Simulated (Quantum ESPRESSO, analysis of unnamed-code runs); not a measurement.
Entries from a set of simulations; values are calculated unless marked as measured.

## Vibrations at H_P in AlP (F-43m) from displaced atoms (Quantum ESPRESSO)

The cell holds 54 atoms: 27 Al, 26 P and 1 H. Its edges and angles: a = 11.682 Å, b = 11.682 Å, c = 11.682 Å, α = 60.0°, β = 60.0°, γ = 60.0°. It derives from AlP. Nearest the centre at fractional (0.417, 0.417, 0.417): H28 at 0.86 Å, Al29 at 2.49 Å, Al33 at 2.53 Å, Al45 at 2.54 Å, Al27 at 2.54 Å, P16 at 3.87 Å, P10 at 3.87 Å, P40 at 3.88 Å. The cell carries charge +1.

```yaml
method: Quantum ESPRESSO plane-wave DFT, PBE, JTH 2.0 PBE potentials; relaxation of all atoms of a defect supercell at fixed charge in a uniform background (and 2 further levels or steps)
program: Quantum ESPRESSO 7.5 and analysis of the unnamed code runs 0.2.0
settings_of_one_run: cutoff 544.228 eV, 114 bands, potential files P: P.GGA_PBE-JTH.UPF, H: H.GGA_PBE-JTH.UPF, Al: Al.GGA_PBE-JTH.UPF, valence P: 5.0, H: 1.0, Al: 3.0 e, potential kinds P: paw, H: paw, Al: paw
cost: 31 runs, 70 min in all on 4 MPI ranks of Arm Neoverse V1, shared host (the runs of this entry)
notes: The cell carries charge +1 in a uniform background. The program’s warnings: negative rho. Limits: harmonic modes at zero temperature, one cell at the zone centre, and PBE’s own bond lengths, which move frequencies by a few per cent; hydrogen in a bridge or a short hydrogen bond is strongly anharmonic, and modes on the outer displaced atoms depend on the cut.
atoms_displaced: 5
highest_modes: 1635, 454, 420, 354 cm⁻¹
highest_mode_lies_on: H28, share 0.97
```

The highest mode lies at 1635 cm⁻¹, with a share of 0.97 on H28. In the relaxed cell the nearest neighbours of H28 are Al29 at 1.64 Å, Al27 at 2.86 Å and Al33 at 2.98 Å.

[Logs are printed without paths, hosts, clocks, repeated set-up lines and the standing remarks that a program may print on its own settings, such as how far it seeks lower states.]

[Hosts, paths, dates, database ids (printed as entryN), source tags and the programs' standing remarks are cut or masked in the printed files.]
